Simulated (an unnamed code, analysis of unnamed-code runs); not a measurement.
# A hop of Li in Li9S3N (Pm-3m), charge 0

Wanted: path and barrier of a jump of Li in Li9S3N (Pm-3m) at charge 0. The case: V_Li hop (2.7 Å), in a cell of 52 host atoms with 1 Li taken out.

Program: the unnamed code. Level of theory: plane-wave PAW DFT, PBEsol; relaxation of all atoms of a defect supercell. Results are calculated unless marked as measured.

### 1. Starting point

The cell holds 51 atoms: 35 Li, 12 S and 4 N. Cell: a = 9.448 Å, b = 9.448 Å, c = 9.448 Å, α = 109.5°, β = 109.5°, γ = 109.5°. It derives from Li9S3N (space group Pm-3m). Nearest the centre at fractional (0.500, 0.642, 0.500): Li27 at 1.34 Å, S45 at 2.24 Å, S43 at 2.24 Å, S39 at 2.24 Å, Li35 at 2.56 Å, Li11 at 2.56 Å, Li17 at 2.56 Å, Li18 at 3.32 Å.

As a file:

```xyz
51
Lattice="-5.4547 5.4547 5.4547 5.4547 -5.4547 5.4547 5.4547 5.4547 -5.4547" Properties=species:S:1:pos:R:3 pbc="T T T"
Li    4.2713    1.1835   -1.1835
Li    4.2713   -4.2713    4.2713
Li   -1.1835    1.1835    4.2713
Li    1.1835    1.1835    1.1835
Li    6.6382    1.1835    1.1835
Li    1.1835    6.6382    1.1835
Li    1.1835    1.1835    6.6382
Li    4.2713    4.2713   -1.1835
Li    4.2713   -1.1835    4.2713
Li   -1.1835    4.2713    4.2713
Li    4.2713    4.2713    4.2713
Li    1.1835   -1.1835    1.1835
Li    6.6382   -1.1835    1.1835
Li    1.1835    4.2713    1.1835
Li    1.1835   -1.1835    6.6382
Li   -1.1835    1.1835    1.1835
Li    4.2713    1.1835    1.1835
Li   -1.1835    6.6382    1.1835
Li   -1.1835    1.1835    6.6382
Li    4.2713    4.2713   -4.2713
Li    4.2713   -1.1835    1.1835
Li   -1.1835    4.2713    1.1835
Li    4.2713    4.2713    1.1835
Li    2.7274    2.7274   -2.7274
Li    2.7274   -2.7274    2.7274
Li   -2.7274    2.7274    2.7274
Li    2.7274    2.7274    2.7274
Li    1.1835    4.2713   -1.1835
Li    1.1835   -1.1835    4.2713
Li   -4.2713    4.2713    4.2713
Li    1.1835    4.2713    4.2713
Li    1.1835    1.1835   -1.1835
Li    6.6382    1.1835   -1.1835
Li    1.1835    6.6382   -1.1835
Li    1.1835    1.1835    4.2713
S     2.7274    2.7274    0.0000
S     2.7274   -2.7274    5.4547
S    -2.7274    2.7274    5.4547
S     2.7274    2.7274    5.4547
S     5.4547    2.7274   -2.7274
S     5.4547   -2.7274    2.7274
S     0.0000    2.7274    2.7274
S     5.4547    2.7274    2.7274
S     2.7274    5.4547   -2.7274
S     2.7274    0.0000    2.7274
S    -2.7274    5.4547    2.7274
S     2.7274    5.4547    2.7274
N     0.0000    0.0000    0.0000
N     5.4547    0.0000    0.0000
N     0.0000    5.4547    0.0000
N     0.0000    0.0000    5.4547
```

The cell's shortest repeat is 9.4 Å.

### 2. Relaxation of the start point, charge 0

A barrier is counted from a minimum, so both ends are relaxed first. Small random displacements break the symmetry of the ideal sites, so that the defect can distort if it gains by it. The cell holds an odd number of electrons, so the run is spin-polarised with the moment held at 1 μB.

Input file q0_M1.start/input.yaml:

```yaml
crystal:
  lattice:
    - [-5.45472802, 5.45472802, 5.45472802]
    - [5.45472802, -5.45472802, 5.45472802]
    - [5.45472802, 5.45472802, -5.45472802]
  atoms:
    - { symbol: Li, position: [0.0, 0.28303726, 0.5] }
    - { symbol: Li, position: [0.0, 0.78303726, 0.0] }
    - { symbol: Li, position: [0.5, 0.28303726, 0.0] }
    - { symbol: Li, position: [0.21696274, 0.21696274, 0.21696274] }
    - { symbol: Li, position: [0.21696274, 0.71696274, 0.71696274] }
    - { symbol: Li, position: [0.71696274, 0.21696274, 0.71696274] }
    - { symbol: Li, position: [0.71696274, 0.71696274, 0.21696274] }
    - { symbol: Li, position: [0.28303726, 0.28303726, 0.78303726] }
    - { symbol: Li, position: [0.28303726, 0.78303726, 0.28303726] }
    - { symbol: Li, position: [0.78303726, 0.28303726, 0.28303726] }
    - { symbol: Li, position: [0.78303726, 0.78303726, 0.78303726] }
    - { symbol: Li, position: [0.0, 0.21696274, 0.0] }
    - { symbol: Li, position: [0.0, 0.71696274, 0.5] }
    - { symbol: Li, position: [0.5, 0.21696274, 0.5] }
    - { symbol: Li, position: [0.5, 0.71696274, 0.0] }
    - { symbol: Li, position: [0.21696274, 0.0, 0.0] }
    - { symbol: Li, position: [0.21696274, 0.5, 0.5] }
    - { symbol: Li, position: [0.71696274, 0.0, 0.5] }
    - { symbol: Li, position: [0.71696274, 0.5, 0.0] }
    - { symbol: Li, position: [0.0, 0.0, 0.78303726] }
    - { symbol: Li, position: [0.0, 0.5, 0.28303726] }
    - { symbol: Li, position: [0.5, 0.0, 0.28303726] }
    - { symbol: Li, position: [0.5, 0.5, 0.78303726] }
    - { symbol: Li, position: [0.0, 0.0, 0.5] }
    - { symbol: Li, position: [0.0, 0.5, 0.0] }
    - { symbol: Li, position: [0.5, 0.0, 0.0] }
    - { symbol: Li, position: [0.5, 0.5, 0.5] }
    - { symbol: Li, position: [0.28303726, 0.0, 0.5] }
    - { symbol: Li, position: [0.28303726, 0.5, 0.0] }
    - { symbol: Li, position: [0.78303726, 0.0, 0.0] }
    - { symbol: Li, position: [0.78303726, 0.5, 0.5] }
    - { symbol: Li, position: [0.0, 0.0, 0.21696274] }
    - { symbol: Li, position: [0.0, 0.5, 0.71696274] }
    - { symbol: Li, position: [0.5, 0.0, 0.71696274] }
    - { symbol: Li, position: [0.5, 0.5, 0.21696274] }
    - { symbol: S, position: [0.25, 0.25, 0.5] }
    - { symbol: S, position: [0.25, 0.75, 0.0] }
    - { symbol: S, position: [0.75, 0.25, 0.0] }
    - { symbol: S, position: [0.75, 0.75, 0.5] }
    - { symbol: S, position: [0.0, 0.25, 0.75] }
    - { symbol: S, position: [0.0, 0.75, 0.25] }
    - { symbol: S, position: [0.5, 0.25, 0.25] }
    - { symbol: S, position: [0.5, 0.75, 0.75] }
    - { symbol: S, position: [0.25, 0.0, 0.75] }
    - { symbol: S, position: [0.25, 0.5, 0.25] }
    - { symbol: S, position: [0.75, 0.0, 0.25] }
    - { symbol: S, position: [0.75, 0.5, 0.75] }
    - { symbol: "N", position: [0.0, 0.0, 0.0] }
    - { symbol: "N", position: [0.0, 0.5, 0.5] }
    - { symbol: "N", position: [0.5, 0.0, 0.5] }
    - { symbol: "N", position: [0.5, 0.5, 0.0] }
basis:
  ecutwfc: 420
  xc_grid: 2
hamiltonian:
  xc: pbesol
kpoints:
  mp_grid: { grid: [1, 1, 1] }
magnetization:
  spin_polarized: true
  initial_magnetization: 1
  spin_locking: { lock_magnetization: hard }
scf:
  occupations: { method: fixed }
  max_iter: 100
output:
  forces: true
relax:
  f_tol: 0.02
  max_steps: 70
  random_displacement: { amplitude: 0.03, seed: 7468 }
```

On the command line:

```sh
$ dft run input.yaml --threads 4 --pin off --max-ram 7536MiB --backend cpu --events-out ev --progress --plain --runs-dir out
```

Numbers of over 12 decimals in the logs are rounded to 6 here.

Output:

```text
[... repeated set-up lines and file paths are left out, and long positions are rounded to six places ...]
The last accepted step is kept in <dir> (removed where the run ends without a failure and the disk answers)
Engine: dft, aarch64-unknown-linux-gnu
Pseudopotentials: kind: paw
Pseudopotential: Li, paw, valence charge 3, recommended cutoff 420 eV (normal), Li.paw
Pseudopotential: S, paw, valence charge 6, recommended cutoff 420 eV (normal), S.paw
Pseudopotential: N, paw, valence charge 5, recommended cutoff 420 eV (normal), N.paw
Functional definition: PBEsol
  exchange = pbesol_x
  correlation = pbesol_c
Crystal: 51 atoms, lattice volume = 649.201 Å³
Basis set: ecut = 420 eV, 12695 PW (Γ), exchange–correlation on 128×128×128 points (8 copies of the dense FFT grid, shifted against one another)
Bands: 150, of which v1, the nominal top of the filled ones, is band 99 counted from 1 (98 counted from 0)
Symmetry: 1 space group operations
k-points: 1
Non-local potential: Li, projectors of the file, l = 0: 3, l = 1: 2, l = 2: 1
Non-local potential: S, projectors of the file, l = 0: 2, l = 1: 2, l = 2: 2
Non-local potential: N, projectors of the file, l = 0: 2, l = 1: 2, l = 2: 1
PAW form: soft (Blöchl's): semilocal exchange-correlation on the pseudo side does not see the compensation charge
PAW frozen core: S, regenerated for the run's functional, and the local potential with it (the file was generated under x = pbe(κ = 0.804, μ = 0.219515), c = pbe(β = 0.066725))
PAW frozen core: N, regenerated for the run's functional, and the local potential with it (the file was generated under x = pbe(κ = 0.804, μ = 0.219515), c = pbe(β = 0.066725))
PAW one-centre angular grid: Li, 110 points (default); XC on 64 Gauss nodes
PAW one-centre angular grid: S, 110 points (default); XC on 64 Gauss nodes
PAW one-centre angular grid: N, 110 points (default); XC on 64 Gauss nodes
Initial density: superposition of atomic densities (chi_scale 0.1, normalization cell, long waves kept (reshape's long-wave potential 0.07 eV rms))
Starting moments: Σ|m| = 1 μB on 51 of 51 sites
Initial wavefunctions: pseudopotential atomic-orbital guess
Functional: x = pbesol(κ = 0.804, μ = 0.123457), c = pbesol(β = 0.046)
SCF iter   1: F=—  HF=-19296.286168 eV  |F-HF|=—  |Δ(HF+E_count)|=         —  Δρ=2.33e-2 (↑2.01e-2 ↓2.33e-2)  dr2=2.82e1  dr2_m=9.15e-2  M=1.000 μB ∫|m|=1.008 μB  β_m=0.30  ethr=3.10e-3  ⟨swp⟩=5.0  Hψ=930  notcnv=0  defer=98
preconditioner: auto → Resta (q_TF=auto, 2.237 Å⁻¹)  ε∞=3.1  [insulator: Δε(μ)=0.049 eV  Ē_g=11.221 eV  n_scr=134 (ndim 8)  ℏωp=16.4 eV  f_vac=0.000  ε∞_Penn≈3.1]
spin=Collinear: Resta preconditioning applied to the charge; magnetization (m = ρ↑ − ρ↓) channel mixes plain (no charge-response kernel on spin).
SCF iter   2: F=—  HF=-19291.196182 eV  |F-HF|=—  |Δ(HF+E_count)|=    5.09e0  Δρ=1.89e-2 (↑1.16e-2 ↓1.89e-2)  dr2=8.02e0  dr2_m=3.23e-1  M=1.000 μB ∫|m|=1.023 μB  β_m=0.37  ethr=3.10e-3  ⟨swp⟩=2.5  Hψ=450  notcnv=0  defer=97
SCF iter   3: F=—  HF=-19289.987875 eV  |F-HF|=—  |Δ(HF+E_count)|=    1.21e0  Δρ=1.13e-2 (↑9.15e-3 ↓1.13e-2)  dr2=3.89e0  dr2_m=3.19e-2  M=1.000 μB ∫|m|=1.041 μB  β_m=0.43  ethr=3.10e-3  ⟨swp⟩=2.0  Hψ=337  notcnv=0  defer=98
SCF iter   4: F=—  HF=-19289.550899 eV  |F-HF|=—  |Δ(HF+E_count)|=   4.37e-1  Δρ=1.08e-2 (↑4.33e-3 ↓1.08e-2)  dr2=2.16e0  dr2_m=1.33e-1  M=1.000 μB ∫|m|=1.072 μB  β_m=0.43  ethr=1.98e-3  ⟨swp⟩=2.0  Hψ=371  notcnv=0  defer=98
SCF iter   5: F=—  HF=-19289.273940 eV  |F-HF|=—  |Δ(HF+E_count)|=   2.77e-1  Δρ=2.42e-3 (↑1.42e-3 ↓2.42e-3)  dr2=9.10e-2  dr2_m=8.65e-3  M=1.000 μB ∫|m|=1.109 μB  β_m=0.61  ethr=1.10e-3  ⟨swp⟩=2.0  Hψ=279  notcnv=0  defer=98
SCF iter   6: F=—  HF=-19289.277370 eV  |F-HF|=—  |Δ(HF+E_count)|=   3.43e-3  Δρ=8.03e-4 (↑5.89e-4 ↓8.03e-4)  dr2=1.41e-2  dr2_m=1.01e-3  M=1.000 μB ∫|m|=1.121 μB  β_m=0.67  ethr=4.62e-5  ⟨swp⟩=2.0  Hψ=412  notcnv=0  defer=99
SCF iter   7: F=—  HF=-19289.279508 eV  |F-HF|=—  |Δ(HF+E_count)|=   2.14e-3  Δρ=6.43e-4 (↑2.40e-4 ↓6.43e-4)  dr2=7.32e-3  dr2_m=4.20e-4  M=1.000 μB ∫|m|=1.127 μB  β_m=0.65  ethr=7.13e-6  ⟨swp⟩=2.0  Hψ=309  notcnv=0  defer=99
SCF iter   8: F=—  HF=-19289.279893 eV  |F-HF|=—  |Δ(HF+E_count)|=   3.84e-4  Δρ=3.26e-4 (↑1.75e-4 ↓3.26e-4)  dr2=2.37e-3  dr2_m=7.32e-5  M=1.000 μB ∫|m|=1.128 μB  β_m=0.57  ethr=3.72e-6  ⟨swp⟩=2.0  Hψ=307  notcnv=0  defer=99
SCF iter   9: F=—  HF=-19289.279764 eV  |F-HF|=—  |Δ(HF+E_count)|=   1.29e-4  Δρ=5.85e-5 (↑5.74e-5 ↓5.85e-5)  dr2=1.00e-4  dr2_m=4.35e-6  M=1.000 μB ∫|m|=1.129 μB  β_m=0.58  ethr=1.20e-6  ⟨swp⟩=2.0  Hψ=305  notcnv=0  defer=99
SCF iter  10: F=—  HF=-19289.279800 eV  |F-HF|=—  |Δ(HF+E_count)|=   3.57e-5  Δρ=2.49e-5 (↑1.86e-5 ↓2.49e-5)  dr2=1.05e-5  dr2_m=8.51e-7  M=1.000 μB ∫|m|=1.130 μB  β_m=0.70  ethr=5.08e-8  ⟨swp⟩=2.0  Hψ=322  notcnv=0  defer=99
SCF iter  11: F=—  HF=-19289.279808 eV  |F-HF|=—  |Δ(HF+E_count)|=   8.53e-6  Δρ=1.47e-5 (↑9.13e-6 ↓1.47e-5)  dr2=4.16e-6  dr2_m=3.07e-7  M=1.000 μB ∫|m|=1.130 μB  β_m=0.65  ethr=5.08e-9  ⟨swp⟩=3.5  Hψ=623  notcnv=0
SCF iter  12: F=—  HF=-19289.279808 eV  |F-HF|=—  |Δ(HF+E_count)|=   3.63e-7  Δρ=9.38e-6 (↑3.79e-6 ↓9.38e-6)  dr2=1.74e-6  dr2_m=8.74e-8  M=1.000 μB ∫|m|=1.131 μB  β_m=0.53  ethr=2.11e-9  ⟨swp⟩=3.0  Hψ=606  notcnv=0
SCF iter  13: F=-19289.279808 eV  HF=-19289.279808 eV  |F-HF|=2.50e-8  |Δ(HF+E_count)|=   1.29e-7  Δρ=1.95e-6 (↑1.91e-6 ↓1.95e-6)  dr2=7.77e-8  dr2_m=3.72e-9  M=1.000 μB ∫|m|=1.131 μB  ethr=8.83e-10  ⟨swp⟩=3.0  Hψ=446  notcnv=0
SCF 1 converged in 13 iterations: F = -19289.279808 eV  dr2 = 7.77e-8
  greatest PAW one-centre occupation: 1.000 electrons in one spin orbital (limit 2), on the Li atom at site 32 (counted from 0), in its partial waves of l = 0
relax step   1: F+E_penalty+E_count = -19289.27980827 eV  Δ(F+E_penalty+E_count) = +0.000e0 eV  max|allowed force component| = 5.985e-1 eV/Å  Δτ_max = 0.0000 Å  (13 SCF iters, dr2 threshold 1.00e-5 eV, accepted)
[... the SCF cycles and remarks between the steps are left out from here to the last step ...]
relax step   2: F+E_penalty+E_count = -19289.77621646 eV  Δ(F+E_penalty+E_count) = -4.964e-1 eV  max|allowed force component| = 2.694e-1 eV/Å  Δτ_max = 0.1952 Å  (10 SCF iters, dr2 threshold 2.24e-5 eV, accepted)
relax step   3: F+E_penalty+E_count = -19289.91138493 eV  Δ(F+E_penalty+E_count) = -1.352e-1 eV  max|allowed force component| = 1.354e-1 eV/Å  Δτ_max = 0.2000 Å  (11 SCF iters, dr2 threshold 4.54e-6 eV, accepted)
[...]
relax step  14: F+E_penalty+E_count = -19290.28726592 eV  Δ(F+E_penalty+E_count) = -1.078e-4 eV  max|allowed force component| = 5.329e-2 eV/Å  Δτ_max = 0.0015 Å  (9 SCF iters, dr2 threshold 1.24e-6 eV, accepted)
relax step  15: F+E_penalty+E_count = -19290.27783082 eV  Δ(F+E_penalty+E_count) = +9.435e-3 eV  max|allowed force component| = 1.240e-1 eV/Å  Δτ_max = 0.1971 Å  (12 SCF iters, dr2 threshold 1.35e-6 eV, rejected (line search))
relax step  16: F+E_penalty+E_count = -19290.29886229 eV  Δ(F+E_penalty+E_count) = -1.160e-2 eV  max|allowed force component| = 3.072e-2 eV/Å  Δτ_max = 0.0986 Å  (17 SCF iters, accepted)
relax step  17: F+E_penalty+E_count = -19290.29437802 eV  Δ(F+E_penalty+E_count) = +4.484e-3 eV  max|allowed force component| = 5.173e-2 eV/Å  Δτ_max = 0.0170 Å  (13 SCF iters, rejected (line search))
relax step  18: F+E_penalty+E_count = -19290.29965702 eV  Δ(F+E_penalty+E_count) = -7.947e-4 eV  max|allowed force component| = 3.063e-2 eV/Å  Δτ_max = 0.0083 Å  (14 SCF iters, accepted)
SCF iter   1: F=—  HF=-19290.299637 eV  |F-HF|=—  |Δ(HF+E_count)|=         —  Δρ=1.24e-4 (↑6.63e-5 ↓1.24e-4)  dr2=3.50e-4  dr2_m=1.15e-5  M=1.000 μB ∫|m|=1.141 μB  β_m=0.30  ethr=1.96e-6  ⟨swp⟩=2.0  Hψ=432  notcnv=0  defer=98
SCF iter   2: F=—  HF=-19290.299594 eV  |F-HF|=—  |Δ(HF+E_count)|=   4.35e-5  Δρ=8.03e-5 (↑3.84e-5 ↓8.03e-5)  dr2=1.05e-4  dr2_m=6.11e-6  M=1.000 μB ∫|m|=1.141 μB  β_m=0.34  ethr=1.77e-7  ⟨swp⟩=2.0  Hψ=419  notcnv=0  defer=97
SCF iter   3: F=—  HF=-19290.299603 eV  |F-HF|=—  |Δ(HF+E_count)|=   8.97e-6  Δρ=5.81e-5 (↑2.67e-5 ↓5.81e-5)  dr2=5.92e-5  dr2_m=3.29e-6  M=1.000 μB ∫|m|=1.141 μB  β_m=0.39  ethr=5.35e-8  ⟨swp⟩=2.0  Hψ=268  notcnv=0  defer=95
SCF iter   4: F=—  HF=-19290.299933 eV  |F-HF|=—  |Δ(HF+E_count)|=   3.31e-4  Δρ=2.79e-5 (↑1.20e-5 ↓2.79e-5)  dr2=1.09e-5  dr2_m=9.94e-7  M=1.000 μB ∫|m|=1.141 μB  β_m=0.41  ethr=3.00e-8  ⟨swp⟩=2.0  Hψ=289  notcnv=0  defer=95
SCF iter   5: F=—  HF=-19290.299932 eV  |F-HF|=—  |Δ(HF+E_count)|=   1.03e-6  Δρ=1.22e-5 (↑5.26e-6 ↓1.22e-5)  dr2=2.24e-6  dr2_m=2.32e-7  M=1.000 μB ∫|m|=1.141 μB  β_m=0.45  ethr=5.55e-9  ⟨swp⟩=2.0  Hψ=296  notcnv=0  defer=95
SCF iter   6: F=—  HF=-19290.299932 eV  |F-HF|=—  |Δ(HF+E_count)|=   5.78e-9  Δρ=1.22e-5 (↑3.87e-6 ↓1.22e-5)  dr2=2.27e-6  dr2_m=2.03e-7  M=1.000 μB ∫|m|=1.141 μB  β_m=0.41  ethr=1.14e-9  ⟨swp⟩=2.0  Hψ=305  notcnv=0  defer=95
SCF iter   7: F=—  HF=-19290.299932 eV  |F-HF|=—  |Δ(HF+E_count)|=   8.46e-8  Δρ=6.40e-6 (↑2.07e-6 ↓6.40e-6)  dr2=4.67e-7  dr2_m=6.65e-8  M=1.000 μB ∫|m|=1.141 μB  β_m=0.71  ethr=1.14e-9  ⟨swp⟩=1.5  Hψ=206  notcnv=0  defer=95
SCF iter   8: F=—  HF=-19290.299932 eV  |F-HF|=—  |Δ(HF+E_count)|=   7.90e-8  Δρ=7.28e-6 (↑1.88e-6 ↓7.28e-6)  dr2=9.43e-7  dr2_m=5.66e-8  M=1.000 μB ∫|m|=1.141 μB  β_m=0.48  ethr=2.37e-10  ⟨swp⟩=2.0  Hψ=308  notcnv=0  defer=95
iter 9 did not close the SCF: its close was put off for a magnetic moment that had not settled (scf_convergence_deferred on its scf_iter line)
SCF iter   9: F=-19290.299932 eV  HF=-19290.299932 eV  |F-HF|=7.64e-11  |Δ(HF+E_count)|=   6.71e-8  Δρ=1.10e-6 (↑5.09e-7 ↓1.10e-6)  dr2=8.03e-9  dr2_m=1.87e-9  M=1.000 μB ∫|m|=1.141 μB  β_m=0.66  ethr=5.08e-11  ⟨swp⟩=2.0  Hψ=705  notcnv=0
iter 10 did not close the SCF: its close was put off for a magnetic moment that had not settled (scf_convergence_deferred on its scf_iter line)
SCF iter  10: F=-19290.299932 eV  HF=-19290.299932 eV  |F-HF|=1.54e-9  |Δ(HF+E_count)|=   1.58e-9  Δρ=5.61e-7 (↑2.90e-7 ↓5.61e-7)  dr2=3.58e-9  dr2_m=3.88e-10  M=1.000 μB ∫|m|=1.141 μB  β_m=0.73  ethr=4.07e-12  ⟨swp⟩=1.0  Hψ=615  notcnv=0
SCF iter  11: F=-19290.299932 eV  HF=-19290.299932 eV  |F-HF|=3.25e-9  |Δ(HF+E_count)|=  6.88e-10  Δρ=4.44e-7 (↑2.72e-7 ↓4.44e-7)  dr2=3.90e-9  dr2_m=1.60e-10  M=1.000 μB ∫|m|=1.141 μB  ethr=1.81e-12  ⟨swp⟩=1.0  Hψ=616  notcnv=0
SCF 19 converged in 11 iterations: F = -19290.299932 eV  dr2 = 3.90e-9
relax step  19: F+E_penalty+E_count = -19290.29993230 eV  Δ(F+E_penalty+E_count) = -2.753e-4 eV  max|allowed force component| = 4.758e-3 eV/Å  Δτ_max = 0.0049 Å  (11 SCF iters, accepted)
SCF converged after 11 iterations
Stability checked in part: among states of this total moment the steps that led to this state did not find it unstable. No probe was made; neither looks for a lower state of another moment (fixed_total_moment; see scf.lower_state_search)
Magnetization: 1.0000 μB (99.0000 up, 98.0000 down)
Absolute magnetization: 1.1407 μB (∫|ρ↑−ρ↓|, with the PAW one-centre terms)
Spin contamination: 0.0030 ħ² per cell (⟨S²⟩ above its minimum at these occupations)
Per-site moments (μB) at R_I (Å): [(0.00409094, 0.851608), (0.0040848, 0.851960), (0.00407896, 0.851709), [... 48 left out ...]
Free energy (F): -19290.299932 eV
Harris-Foulkes:  -19290.299932 eV  (|F-HF|=3.25e-9)
Internal energy: -19290.299932 eV  (E = F + TS)
E sigma→0 (E₀):  -19290.299932 eV
Fermi energy:    3.549704 (↑ 3.477693, ↓ 3.549704) eV
--- Per-component energies (eV) ---
  E_band       = -2916.499366
  E_kinetic    = 2604.531586
  E_local      = -6333.694898  (includes V_loc(G=0)·N_el)
  E_nonlocal   = -634.913448
  E_hartree    = 1930.017275
  E_xc         = -1788.263306
  E_vxc        = -1868.150740  (∫ρ·V_xc dr)
  E_paw        = -8185.595475  (= ΣΔE_a)
  E_vpaw       = -544.305836  (= ΣTr[D̂ρ^β])
  E_aug_tail   = 0.000875  (compensation charges beyond the density's cutoff)
  E_ewald      = -6883.238329
  E_core_change = 0.855787  (= ΣΔE_core)
  E_smearing   = -0.000000  (= −TS)
  E_closure    = 0.000000  (closes the sum)
  Σ components = -19290.299932   (vs F -19290.299932, Δ=0.00e0)
--- Forces (eV/Å), atoms counted from 1 ---
  atom   1  Li     0.00220663    -0.00355786     0.00274834
  atom   2  Li     0.00318066    -0.00297783     0.00311859
  [... 6 atoms left out ...]
  atom   9  Li    -0.00196891     0.00016000    -0.00090033
  [... 1 atom left out ...]
  atom  11  Li     0.00079827     0.00288362     0.00075218
  [... 5 atoms left out ...]
  atom  17  Li     0.00022373    -0.00021212    -0.00307312
  atom  18  Li    -0.00108894     0.00191725    -0.00340003
  [... 8 atoms left out ...]
  atom  27  Li     0.00326095    -0.00122845     0.00381697
  [... 6 atoms left out ...]
  atom  34  Li    -0.00253724     0.00200827    -0.00020640
  atom  35  Li    -0.00239908     0.00007997     0.00022378
  [... 3 atoms left out ...]
  atom  39  S     -0.00008808    -0.00004305     0.00116184
  [... 3 atoms left out ...]
  atom  43  S     -0.00014427     0.00064530    -0.00051587
  [... 1 atom left out ...]
  atom  45  S     -0.00120698     0.00013292    -0.00093374
  [... 6 atoms left out ...]
  max |Σ_I F_I| component: 9.63e-7 eV/Å
--- Relaxed structure (19 steps of the walk, 17 accepted, 0 SCFs on fresh bases) ---
  F+E_penalty+E_count = -19290.29993230 eV   max|allowed force component| = 4.758e-3 eV/Å
  atoms:
    - { symbol: Li, position: [0.000690, 0.275808, 0.499610] }
    - { symbol: Li, position: [-0.000876, 0.774910, -0.001222] }
    [... 6 atoms left out ...]
    - { symbol: Li, position: [0.282858, 0.776479, 0.282477] }
    [... 1 atom left out ...]
    - { symbol: Li, position: [0.769034, 0.763920, 0.768628] }
    [... 5 atoms left out ...]
    - { symbol: Li, position: [0.231077, 0.494930, 0.499620] }
    - { symbol: Li, position: [0.717242, -0.006198, 0.499598] }
    [... 8 atoms left out ...]
    - { symbol: Li, position: [0.499887, 0.760446, 0.499537] }
    [... 6 atoms left out ...]
    - { symbol: Li, position: [0.499982, -0.006304, 0.716799] }
    - { symbol: Li, position: [0.500017, 0.494902, 0.230589] }
    [... 3 atoms left out ...]
    - { symbol: S, position: [0.757564, 0.751687, 0.499603] }
    [... 3 atoms left out ...]
    - { symbol: S, position: [0.499999, 0.751671, 0.757161] }
    [... 1 atom left out ...]
    - { symbol: S, position: [0.242463, 0.494103, 0.242072] }
    [... 6 atoms left out ...]
```

The job ended after 1.7 min (4 threads of Arm Neoverse V2, shared host; peak memory 0.87 GiB).

(Part 1 of 2 ends here.)

[Logs are printed without paths, hosts, clocks, repeated set-up lines and the standing remarks that a program may print on its own settings, such as how far it seeks lower states.]

[Hosts, paths, dates, database ids (printed as entryN), source tags and the programs' standing remarks are cut or masked in the printed files.]
